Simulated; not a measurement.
# Optical spectrum of SiC (Moissanite), level by level

How far do the settings move the optical read-outs of SiC (Moissanite)?

Method: DFT, PBE, plane-wave PAW, default files, scalar-relativistic, independent-particle optical response without local fields.

## Step 1: Set-up

Symmetry: P6_3mc, No. 186, hexagonal system. Conventional cell: a = 3.076 Å, b = 3.076 Å, c = 5.048 Å, α = 90.00°, β = 90.00°, γ = 120.00°. Si has 4 C at 1.87 to 1.94 Å nearest. Nearest to C lie 4 Si at 1.87 to 1.94 Å. Farther neighbours are not listed.

## Step 2: Spectrum

With the density converged, the vertical transitions are summed over the zone.

The input, input.yaml:

```yaml
crystal:
  lattice:
    - [3.076, 0.0, 0.0]
    - [-1.538, 2.663894142, 0.0]
    - [0.0, 0.0, 5.048]
  atoms:
    - { symbol: Si, position: [0.6666666667, 0.3333333333, 0.5] }
    - { symbol: Si, position: [0.3333333333, 0.6666666667, 0.0] }
    - { symbol: C, position: [0.6666666667, 0.3333333333, 0.885] }
    - { symbol: C, position: [0.3333333333, 0.6666666667, 0.385] }
kpoints:
  mp_grid: { grid: [8, 8, 5] }
scf:
  occupations: { method: fixed }
hamiltonian:
  xc: pbe
  pseudopotentials: { kind: paw }
output:
  optics:
    e_range: [0, 20]
    de: 0.05
    sigma: 0.1
    nscf_kmesh: { grid: [12, 12, 6] }
    bands: { spectra_wanted_up_to: 20 }
```

Launch:

```console
> dft run input.yaml --threads 4 --pin off --max-ram 8192MiB --backend cpu --events-out ev --progress --plain --runs-dir out
```

Numbers of over 12 decimals in the logs are rounded to 6 here.

Output:

```text
[...]
Crystal: 4 atoms, lattice volume = 41.364 Å³
Basis set: ecut = 420 eV, 785 PW (Γ)
Bands: 12, of which v1, the nominal top of the filled ones, is band 8 counted from 1 (7 counted from 0)
[...]
Space group: P63mc (ITA 186), of the structure as read, at distance tolerance 3.5e-5 Å
k-points: 30 of 320 (time reversal used)
[...]
preconditioner: auto → none  [insulator: Δε(μ)=2.555 eV  Ē_g=11.913 eV  n_scr=2 (ndim 8)  ℏωp=23.1 eV  f_vac=0.000  ε∞_Penn≈4.8]
[...]
SCF 1 converged in 7 iterations: F = -1774.264962 eV  dr2 = 3.60e-12
[...]
SCF converged after 7 iterations
Free energy (F): -1774.264962 eV
[...]
Fermi energy:    9.784197 eV
[...]
(head of the table of spectra)
# eps_inf(xx yy zz) = 7.107004 7.107004 7.666307
# eps_inf_bands = all
# eps_inf_summed_bands(xx yy zz) = 7.079629 7.079629 7.639132
# eps_inf_completed(xx yy zz) = 7.107004 7.107004 7.666307
# k_sum = mesh_cells
# eps2_relative_error = 0.0005
# eps_inf_relative_error = 0.0037
# f_sum_n_eff(xx yy zz) = 13.545639 13.545639 13.464410 of n_electrons = 16.000000
# f_sum_n_eff_momentum_only(xx yy zz) = 15.789522 15.789522 15.806594
# n_bands = 31
# n_bands_set_by = photon_energy
# valid_up_to_ev = 27.462292
# evaluated_top_ev = 46.450000
# all_electron_strengths = true
# band_completion = completed
# lanczos_steps = 8
# wanted_up_to_ev = 20.000000
# change_inside_cells = 0.0010 (estimated)
```

Elapsed: 21 s, on 4 threads of Arm Neoverse V1, shared host; peak memory 0.68 GiB.

Read-outs, printed or worked out from the files:

| Property | Result |
| --- | --- |
| electronic dielectric constant ε∞, mean over x, y and z (by symmetry where fewer were run) | 7.293 |
| absorption onset, first axis (α over 10⁴ cm⁻¹, or the direct gap if that lies higher) | 4.678 eV |
| main peak of Im epsilon, first axis | 6.505 eV |
| least direct gap on the mesh | 4.079 eV |
| bands summed | 31 |
| spectra valid up to | 27.46 eV |
| program's estimate of the k-sum error in Im epsilon | 0.05 % |
| electrons in the f-sum | 13.55 |

The Im ε has structure finer than the step of the table below, so its rows give means over 0.5 eV, whole bins alone (the curve runs from 0 to 20 eV). Peaks (eV: height): E ∥ x or y 6.50: 21.8; E ∥ z 6.50: 22.0, 7.35: 19.3.

Table of Im ε by photon energy; means over each step:

```tsv
photon energy (eV)	E ∥ x or y	E ∥ z
4.0	5.5e-5	2.4e-5
4.5	0.0562	0.272
5.0	1.51	7.48
5.5	4.39	11.1
6.0	14.4	16.2
6.5	21.4	20.1
7.0	18.0	14.4
7.5	12.4	17.1
8.0	12.9	11.8
8.5	11.8	9.54
9.0	10.0	8.94
9.5	7.89	6.17
10.0	6.04	5.04
10.5	4.73	4.34
11.0	3.84	3.66
11.5	3.38	3.16
12.0	2.90	2.72
12.5	2.42	2.34
13.0	2.05	1.94
13.5	1.72	1.62
14.0	1.42	1.32
14.5	1.22	1.10
15.0	1.06	0.914
15.5	0.904	0.796
16.0	0.776	0.694
16.5	0.655	0.626
17.0	0.560	0.580
17.5	0.488	0.518
18.0	0.425	0.445
18.5	0.385	0.379
19.0	0.336	0.336
19.5	0.268	0.326
```

## Step 3: Static response with local fields, r2SCAN

Perturbation theory gives the static response with local fields and the functional's kernel, and it needs no empty bands.

This step: DFT, r2SCAN, plane-wave PAW, default files, scalar-relativistic, static field response by perturbation theory with local fields.

Changes to input.yaml since step 2:

```diff
@@ -15,10 +15,4 @@
 hamiltonian:
-  xc: pbe
+  xc: r2scan
   pseudopotentials: { kind: paw }
-output:
-  optics:
-    e_range: [0, 20]
-    de: 0.05
-    sigma: 0.1
-    nscf_kmesh: { grid: [12, 12, 6] }
-    bands: { spectra_wanted_up_to: 20 }
+dielectric: {}
```

Output:

```text
[...]
Crystal: 4 atoms, lattice volume = 41.364 Å³
Basis set: ecut = 500 eV, 1099 PW (Γ), exchange–correlation on 96×96×160 points (64 copies of the dense FFT grid, shifted against one another)
Bands: 12, of which v1, the nominal top of the filled ones, is band 8 counted from 1 (7 counted from 0)
[...]
k-points: 93 of 320 (irreducible under 2 space group operations, time reversal used)
[...]
SCF 1 converged in 8 iterations: F = -1782.613777 eV  dr2 = 8.20e-11
[...]
DFPT response loops at Γ: preconditioner auto → none (the input reference at scf.mixing.eps_inf says where Resta's filter doesn't serve); β = 0.50; Broyden in place of MSR1
[...]
Bands: 9, of which v1, the nominal top of the filled ones, is band 8 counted from 1 (7 counted from 0)
k-points: 60 of 384 (irreducible under 4 space group operations, time reversal used)
[...]
SCF 1 converged in 3 iterations: F = -1782.609756 eV  dr2 = 4.08e-8
[...]
SCF converged after 8 iterations
Free energy (F): -1782.613777 eV
[...]
Fermi energy:    9.685159 eV
[...]
ε∞ (high-frequency dielectric tensor):
[...]
solved inside a basis spanned on kpoints, on 8×8×6 k-points, its susceptibility summed on 16×16×8: ε∞ is read to err by 3.5e-2, Z* by 2.6e-2 e (field_mesh: kpoints solves on kpoints); Z* is corrected for what the basis lacks
```

Elapsed: 32 s, on 4 threads; peak memory 0.76 GiB.

This step gave:

- electronic dielectric constant ε∞, mean over x, y and z (by symmetry where fewer were run): 6.607

ε∞ with local fields:

```
6.43 0.00 0.00
0.00 6.43 0.00
0.00 0.00 6.96
```

Diagonal elements. Born, by row:

```tsv
atom	Z*xx (e)	Z*yy (e)	Z*zz (e)
Si1	2.689	2.689	2.923
Si2	2.689	2.689	2.923
C3	-2.689	-2.689	-2.923
C4	-2.689	-2.689	-2.923
```

The principal values of the ε∞ with local fields are 6.43, 6.43 and 6.96.

## Step 4: Norm-conserving files

The geometry of step 2 again, with the potentials and the cutoff changed.

Another family of potentials for the same physics.

This step: DFT, PBE, plane waves, norm-conserving files, scalar-relativistic, independent-particle optical response without local fields.

Changes to input.yaml since step 3:

```diff
@@ -15,4 +15,10 @@
 hamiltonian:
-  xc: r2scan
-  pseudopotentials: { kind: paw }
-dielectric: {}
+  xc: pbe
+  pseudopotentials: { kind: nc }
+output:
+  optics:
+    e_range: [0, 20]
+    de: 0.05
+    sigma: 0.1
+    nscf_kmesh: { grid: [12, 12, 6] }
+    bands: { spectra_wanted_up_to: 20 }
```

The cutoff isn't typed and follows the default for these files.

Output:

```text
[...]
Crystal: 4 atoms, lattice volume = 41.364 Å³
Basis set: ecut = 1115.666836 eV, 3465 PW (Γ)
Bands: 12, of which v1, the nominal top of the filled ones, is band 8 counted from 1 (7 counted from 0)
[...]
k-points: 30 of 320 (time reversal used)
[...]
SCF 1 converged in 7 iterations: F = -559.063082 eV  dr2 = 4.39e-8
[...]
SCF converged after 7 iterations
Free energy (F): -559.063082 eV
[...]
Fermi energy:    9.802900 eV
[...]
(head of the table of spectra)
# eps_inf(xx yy zz) = 7.103210 7.103210 7.664800
# eps_inf_bands = all
# eps_inf_summed_bands(xx yy zz) = 7.078518 7.078518 7.640173
# eps_inf_completed(xx yy zz) = 7.103210 7.103210 7.664800
# k_sum = mesh_cells
# eps2_relative_error = 0.0005
# eps_inf_relative_error = 0.0037
# f_sum_n_eff(xx yy zz) = 13.448301 13.448301 13.390280 of n_electrons = 16.000000
# f_sum_n_eff_momentum_only(xx yy zz) = 15.564584 15.564584 15.534870
# n_bands = 31
# n_bands_set_by = photon_energy
# valid_up_to_ev = 27.471404
# evaluated_top_ev = 46.500000
# band_completion = completed
# lanczos_steps = 13
# wanted_up_to_ev = 20.000000
# change_inside_cells = 0.0009 (estimated)
```

Wall time 30 s (4 threads); peak memory 0.89 GiB; 2 min of CPU time.

Numbers from this step:

| Property | Result |
| --- | --- |
| electronic dielectric constant ε∞, mean over x, y and z (by symmetry where fewer were run) | 7.290 |
| absorption onset, first axis (α over 10⁴ cm⁻¹, or the direct gap if that lies higher) | 4.671 eV |
| main peak of Im epsilon, first axis | 6.503 eV |
| least direct gap on the mesh | 4.069 eV |
| spectra valid up to | 27.47 eV |
| electrons in the f-sum | 13.45 |

The runs together, line E ∥ x or y. The Im ε, E ∥ x or y by photon energy; read off at these points:

```tsv
photon energy (eV)	base run	norm-conserving files
4.0	0	0
4.5	0.0113	0.0126
5.0	1.45	1.48
5.5	4.20	4.25
6.0	14.8	15.0
6.5	21.8	21.9
7.0	19.2	19.1
7.5	12.2	12.3
8.0	13.3	13.3
8.5	11.7	11.6
9.0	9.97	9.91
9.5	7.81	7.74
10.0	6.00	5.95
10.5	4.70	4.65
11.0	3.83	3.80
11.5	3.39	3.36
12.0	2.90	2.87
12.5	2.41	2.39
13.0	2.04	2.02
13.5	1.72	1.70
14.0	1.42	1.41
14.5	1.22	1.21
15.0	1.07	1.06
15.5	0.903	0.897
16.0	0.776	0.771
16.5	0.654	0.648
17.0	0.560	0.556
17.5	0.486	0.482
18.0	0.424	0.422
18.5	0.388	0.388
19.0	0.338	0.337
19.5	0.266	0.265
20.0	0.232	0.232
```

ε∞ stays at 7.29, the least direct gap goes from 4.08 to 4.07 eV, the onset hardly moves (4.678 to 4.671 eV) and the main peak stays at 6.50 eV, at 1.5 times the base run's time.

## Step 5: What came out

```
electronic dielectric constant ε∞, mean over x, y and z (by symmetry where fewer were run) (independent particles)                     : 7.29
absorption onset, first axis (α over 10⁴ cm⁻¹, or the direct gap if that lies higher)                                                  : 4.68 eV
main peak of Im epsilon, first axis                                                                                                    : 6.50 eV
electronic dielectric constant ε∞, mean over x, y and z (by symmetry where fewer were run) (static response with local fields, r2SCAN) : 6.61
```

**Reading.** ε∞ changes by under 1 % in “norm-conserving files”. The absorption coefficient passes 10⁴ cm⁻¹ only at 4.68 eV, 0.60 eV above the least direct gap: the lowest transitions are weak or forbidden for this polarisation, or few states take part. In the base spectrum excitons and phonon-assisted transitions are missing, and so are local fields; PBE gaps are as a rule too small, which pulls the onset down and ε∞ up. In the base run ε includes the program's bounded estimate of what the bands above those summed add.

[Logs are printed without paths, hosts, clocks, repeated set-up lines and the standing remarks that a program may print on its own settings, such as how far it seeks lower states.]

[Hosts, paths, dates, database ids (printed as entryN), source tags and the programs' standing remarks are cut or masked in the printed files.]
